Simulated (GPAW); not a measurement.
Cu2S (C2/c), S K edge of atom 5, with 2 Cu at 2.17 Å, 2 Cu at 2.25 Å and 1 Cu at 2.36 Å (5-fold, site symmetry 2). Method: GPAW, LDA, excited-electron core hole (neutral cell), 18-atom cell with 6.8 Å between holes, 4×4×4 k points, dipole transitions, Gaussian full width 0.9 eV up to 4 eV, rising linearly to 3.5 eV at 25 eV.

```
Cu S
1.0
     2.00084   -3.38631    0.00000
     2.00084    3.38631    0.00000
    -0.28221    0.00000    7.16821
Cu S
4 2
Cartesian
  1.9303 3.2665 1.7921
  1.7892 -3.2665 5.3762
  1.0004 1.6932 0.0000
  0.8593 -1.6932 3.5841
  1.9303 0.9028 1.7921
  1.7892 -0.9028 5.3762
```

Energy from the lowest empty level; a common scale on which the isotropic spectrum has a mean of 1 over the first 20 eV.

```
E (eV)  curve 1  curve 2  curve 3
  -2.0     0.00     0.00     0.00
  -1.4     0.00     0.00     0.00
  -0.8     0.01     0.02     0.01
  -0.2     0.25     0.35     0.17
   0.4     0.88     0.97     0.61
   1.0     1.30     1.12     0.99
   1.6     1.27     1.25     1.16
   2.2     1.53     1.42     1.34
   2.8     2.26     1.51     1.77
   3.4     2.55     1.29     1.87
   4.0     1.80     1.50     2.11
   4.6     0.89     1.22     1.43
   5.2     0.62     0.67     0.97
   5.8     0.67     0.60     0.95
   6.4     0.72     0.70     0.92
   7.0     0.85     0.81     1.00
   7.6     0.88     0.88     1.01
   8.2     0.75     0.84     0.77
   8.8     0.67     0.85     0.64
   9.4     0.60     0.98     0.65
  10.0     0.55     1.10     0.74
  10.6     0.65     1.17     0.96
  11.2     0.84     1.21     1.18
  11.8     0.96     1.22     1.23
  12.4     1.00     1.15     1.17
  13.0     1.01     1.01     1.09
  13.6     1.00     0.87     1.04
  14.2     1.01     0.78     1.00
  14.8     1.02     0.74     0.98
  15.4     1.01     0.73     0.95
  16.0     0.96     0.75     0.91
  16.6     0.88     0.77     0.85
  17.2     0.80     0.79     0.78
  17.8     0.73     0.83     0.73
  18.4     0.70     0.88     0.71
  19.0     0.69     0.93     0.73
  19.6     0.69     0.96     0.74
  20.2     0.70     0.97     0.75
  20.8     0.72     0.95     0.75
  21.4     0.73     0.93     0.75
  22.0     0.73     0.91     0.75
  22.6     0.74     0.89     0.75
  23.2     0.75     0.87     0.75
  23.8     0.78     0.85     0.76
  24.4     0.83     0.83     0.77
  25.0     0.89     0.81     0.79
  25.6     0.93     0.78     0.80
  26.2     0.96     0.75     0.81
  26.8     0.96     0.71     0.80
  27.4     0.93     0.67     0.79
  28.0     0.88     0.65     0.77
  28.6     0.83     0.64     0.76
  29.2     0.78     0.64     0.76
  29.8     0.74     0.65     0.77
  30.4     0.72     0.67     0.79
  31.0     0.72     0.70     0.81
```

**Question.** The curves are for the electric vector along different Cartesian axes of the cell as given, averaged over the symmetry-equivalent atoms. Which is which?

Curve 1: along y, main maxima 3.3 eV (2.57), 7.4 eV (0.89) and 15.0 eV (1.02). Curve 2: along z, main maxima 2.7 eV (1.52), 4.1 eV (1.53) and 11.6 eV (1.22). Curve 3: along x, main maxima 3.9 eV (2.12), 7.3 eV (1.04) and 11.7 eV (1.24). A K edge sees empty p states on the absorber. Each direction probes the empty orbitals that point along it. The unit cell's mesh shows no gap over 0.35 eV. That is right for a metallic compound; for a small-gap or correlated insulator it would be the fault of the functional or of the assumed magnetic order, and the hole would be screened too well. The mesh is coarse (0.30 Å⁻¹ between points), so small maxima may be mesh ripples.

Run times and hardware (GPAW, LDA, Cu2S, cutoff 430 eV), all on 4 MPI ranks of Intel Xeon Platinum 8488C (Sapphire Rapids), shared host:

| run | atoms | k-mesh | spectrum's k-mesh | empty bands | core hole | wall time |
| --- | --- | --- | --- | --- | --- | --- |
| SCF | 6 | 7×7×4 | – | – | – | 29 s |
| core-level spectrum | 18 | 3×3×3 | 4×4×4 | 176 | XCH | 4.8 min |

[Banner, clock and machine lines of the logs are left out without a mark of their own.]

[Logs are printed without paths, hosts, clocks, repeated set-up lines and the standing remarks that a program may print on its own settings, such as how far it seeks lower states.]

[Hosts, paths, dates, database ids (printed as entryN), source tags and the programs' standing remarks are cut or masked in the printed files.]

[Lists of maxima count a maximum above −3 eV only where it reaches 4 % of the highest in the window and stands out from its surroundings by 2 % of it (1.5 % where it reaches 55 %); shoulders and weaker maxima are passed over, and of the rest the first, up to two pre-edge ones and the few strongest are named.]
